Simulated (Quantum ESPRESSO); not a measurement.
# NiS: magnetism against biaxial strain, part 2 of 2

How does biaxial strain change the magnetic state of NiS?

Quantum ESPRESSO 7.5; PBE with U = 6 eV on Ni d (ortho-atomic projectors); plane waves with GBRV 1.5 PBE potentials, no spin-orbit coupling.

So far, absolute magnetization (μB): step 2 (biaxial 0.96, ferro ++) 3.63; step 3 (antiferromagnetic, Kohn–Sham states 33, start moments [2.0 …) 2.98.

The database entry behind the starting cell differs from later determinations by our own check (about 0.4 % short), so it need not match the best structure at ambient conditions.

**5. Biaxial 1.04, ferro ++**

pw.in reads:

```
&CONTROL
  calculation = 'scf'
  prefix = 'pwscf'
  outdir = './tmp'
  pseudo_dir = './pseudo'
  disk_io = 'nowf'
  tprnfor = .true.
  tstress = .true.
/
&SYSTEM
  ibrav = 0
  nat = 4
  ntyp = 2
  ecutwfc = 40
  ecutrho = 280
  nbnd = 35
  occupations = 'smearing'
  smearing = 'fd'
  degauss = 0.00367493
  nspin = 2
  starting_magnetization(1) = 0.1111
  starting_magnetization(2) = 0
/
&ELECTRONS
  conv_thr = 8d-09
  electron_maxstep = 150
  mixing_beta = 0.3
/
ATOMIC_SPECIES
Ni     58.6934 ni_pbe_v1.4.uspp.F.UPF
S      32.0600 s_pbe_v1.4.uspp.F.UPF
CELL_PARAMETERS bohr
   6.7312044559    0.0000000000    0.0000000000
  -3.3656022280    5.8293940570    0.0000000000
   0.0000000000    0.0000000000   10.0911375055
ATOMIC_POSITIONS crystal
Ni      0.0000000000    0.0000000000    0.0000000000
Ni      0.0000000000    0.0000000000    0.5000000000
S       0.3333333333    0.6666666667    0.2500000000
S       0.6666666667    0.3333333333    0.7500000000
K_POINTS automatic
8 8 4 0 0 0
HUBBARD {ortho-atomic}
U Ni-3d 6.0000
```

Command:

```
> OMP_NUM_THREADS=1 mpirun -n 2 pw.x -nk 2 -in pw.in > pw.out
```

Output:

```text
     [... lines left out ...]
Program PWSCF v.7.5 starts
     [... lines left out ...]
     number of atoms/cell      =            4
     [... lines left out ...]
     number of electrons       =        48.00
     number of Kohn-Sham states=           35
     kinetic-energy cutoff     =      40.0000  Ry
     charge density cutoff     =     280.0000  Ry
     scf convergence threshold =      8.0E-09
     [... lines left out ...]
     24 Sym. Ops., with inversion, found (12 have fractional translation)
     [... lines left out ...]
     number of k points=    30  Fermi-Dirac smearing, width (Ry)=  0.0037
     [... lines left out ...]
     iteration # 21     ecut=    40.00 Ry     beta= 0.30
     [... lines left out ...]
     Magnetic moment per site  (integrated on atomic sphere of radius R)
     atom   1 (R=0.284)  charge= 16.3576  magn=  1.6161
     atom   2 (R=0.284)  charge= 16.3576  magn=  1.6161
     atom   3 (R=0.284)  charge=  4.3016  magn=  0.2746
     atom   4 (R=0.284)  charge=  4.3016  magn=  0.2746
     [... lines left out ...]
     Tr[ns(  1)] (up, down, total) =   4.95678  3.37111  8.32789
     [... lines left out ...]
     Tr[ns(  2)] (up, down, total) =   4.95678  3.37111  8.32789
     [... lines left out ...]
     the Fermi energy is    11.6476 ev
!    total energy              =    -734.48162514 Ry
     estimated scf accuracy    <          3.8E-09 Ry
     smearing contrib. (-TS)   =      -0.00008650 Ry
     [... lines left out ...]
     total magnetization       =     4.00 Bohr mag/cell
     absolute magnetization    =     4.01 Bohr mag/cell
     convergence has been achieved in  21 iterations
     [... lines left out ...]
     Total force =     0.000000     Total SCF correction =     0.000000
     [... lines left out ...]
          total   stress  (Ry/bohr**3)                   (kbar)     P=       56.15
     [... lines left out ...]
```

It took 62 s on 2 MPI ranks of Intel Xeon Platinum 8488C (Sapphire Rapids), shared host; peak memory 0.32 GiB.

This step gave:

- smearing term TS: 0.001177 eV
- pressure: 5.615 GPa
- magnetization: 3.995 μB
- absolute magnetization: 4.014 μB
- final state: ferromagnetic
- largest moment: 1.616 μB

**6. An input with a fault**

One input was spoiled on purpose, to see how the program answers.

Edit pw.in of step 5 so:

```diff
@@ -13,2 +13,4 @@
   ntyp = 2
+  lda_plus_u = .true.
+  Hubbard_U(1) = 4.0
   ecutwfc = 40
@@ -25,3 +27,3 @@
   conv_thr = 8d-09
-  electron_maxstep = 150
+  electron_maxstep = 75
   mixing_beta = 0.3
@@ -31,6 +33,6 @@
 S      32.0600 s_pbe_v1.4.uspp.F.UPF
-CELL_PARAMETERS bohr
-   6.7312044559    0.0000000000    0.0000000000
-  -3.3656022280    5.8293940570    0.0000000000
-   0.0000000000    0.0000000000   10.0911375055
+CELL_PARAMETERS angstrom
+   3.4250000000    0.0000000000    0.0000000000
+  -1.7125000000    2.9661370080    0.0000000000
+   0.0000000000    0.0000000000    5.3400000000
 ATOMIC_POSITIONS crystal
@@ -42,3 +44 @@
 8 8 4 0 0 0
-HUBBARD {ortho-atomic}
-U Ni-3d 6.0000
```

Output:

```text
     [... lines left out ...]
Program PWSCF v.7.5 starts
     [... lines left out ...]
     Error in routine  system_checkin (1):
     DFT+Hubbard input syntax has changed since v7.1
 %%%%%%%%%%%%%%%%%%%%%%%%%%%%%%%%%%%%%%%%%%%%%%%%%%%%%%%%%%%%%%%%%%%%%%%%%%%%%%
     stopping ...
```

Run time: 0.62 s. Hardware: 2 MPI ranks; peak memory 0.05 GiB.

The program refused the input before any cycle.

The program's message: “system_checkin (1): DFT+Hubbard input syntax has changed since v7.1”

The fault put into the input: the old Hubbard keywords.

**7. The series**

The runs not shown differ from these in the moved quantity alone.

States, by row:

| biaxial | ferro ++ | antiferro +- | no spin polarisation |
| --- | --- | --- | --- |
| 0.96 | ferromagnetic | antiferromagnetic | non-magnetic |
| 0.98 | ferromagnetic | antiferromagnetic | non-magnetic |
| 1 | ferromagnetic | antiferromagnetic | non-magnetic |
| 1.02 | ferromagnetic | antiferromagnetic | non-magnetic |
| 1.04 | ferromagnetic | antiferromagnetic | non-magnetic |

Table of largest site moment by biaxial:

| biaxial (factor) | ferro ++ (μB) | antiferro +- (μB) |
| --- | --- | --- |
| 0.9600 | 1.43 | 1.29 |
| 0.9800 | 1.50 | 1.34 |
| 1.0000 | 1.56 | 1.38 |
| 1.0200 | 1.60 | 1.42 |
| 1.0400 | 1.62 | 1.45 |

Table of energy less that of the parallel start by biaxial; values in meV a seeded atom:

| biaxial (factor) | antiferro +- | no spin polarisation |
| --- | --- | --- |
| 0.9600 | -312 | 253 |
| 0.9800 | -290 | 374 |
| 1.0000 | -263 | 497 |
| 1.0200 | -235 | 618 |
| 1.0400 | -207 | 731 |

Table of energy over the lowest by biaxial; values in meV an atom:

| biaxial (factor) | ferro ++ | antiferro +- | no spin polarisation |
| --- | --- | --- | --- |
| 0.9600 | 340 | 184 | 467 |
| 0.9800 | 249 | 104 | 436 |
| 1.0000 | 180 | 48.4 | 429 |
| 1.0200 | 132 | 14.6 | 441 |
| 1.0400 | 104 | 0 | 469 |

**8. Summary of results**

| Quantity | Value |
| --- | --- |
| moment, parallel start | 1.43 to 1.62 μB |
| states met from these starts | antiferromagnetic and ferromagnetic |

**Reading.** The moment of the parallel start goes from 1.43 μB at 0.96 to 1.62 μB at 1.04. The net moment of the cell goes from 3.62 to 4.00 μB. The radius of the spheres follows the nearest distance, so part of the change of the site moments is the spheres'. The largest moment of the start antiferro +- lies between 1.29 and 1.45 μB. The start antiferro +- lies under the parallel one at every finished point, by 207 to 312 meV a seeded atom.

[Logs and program files are shortened in this print: banners, set-up blocks, solver, clock and traceback lines can be left out without a mark of their own.]

[Logs are printed without paths, hosts, clocks, repeated set-up lines and the standing remarks that a program may print on its own settings, such as how far it seeks lower states.]

[Hosts, paths, dates, database ids (printed as entryN), source tags and the programs' standing remarks are cut or masked in the printed files.]

[Where a cell is said to come from a database of computed structures, the database is the Materials Project.]
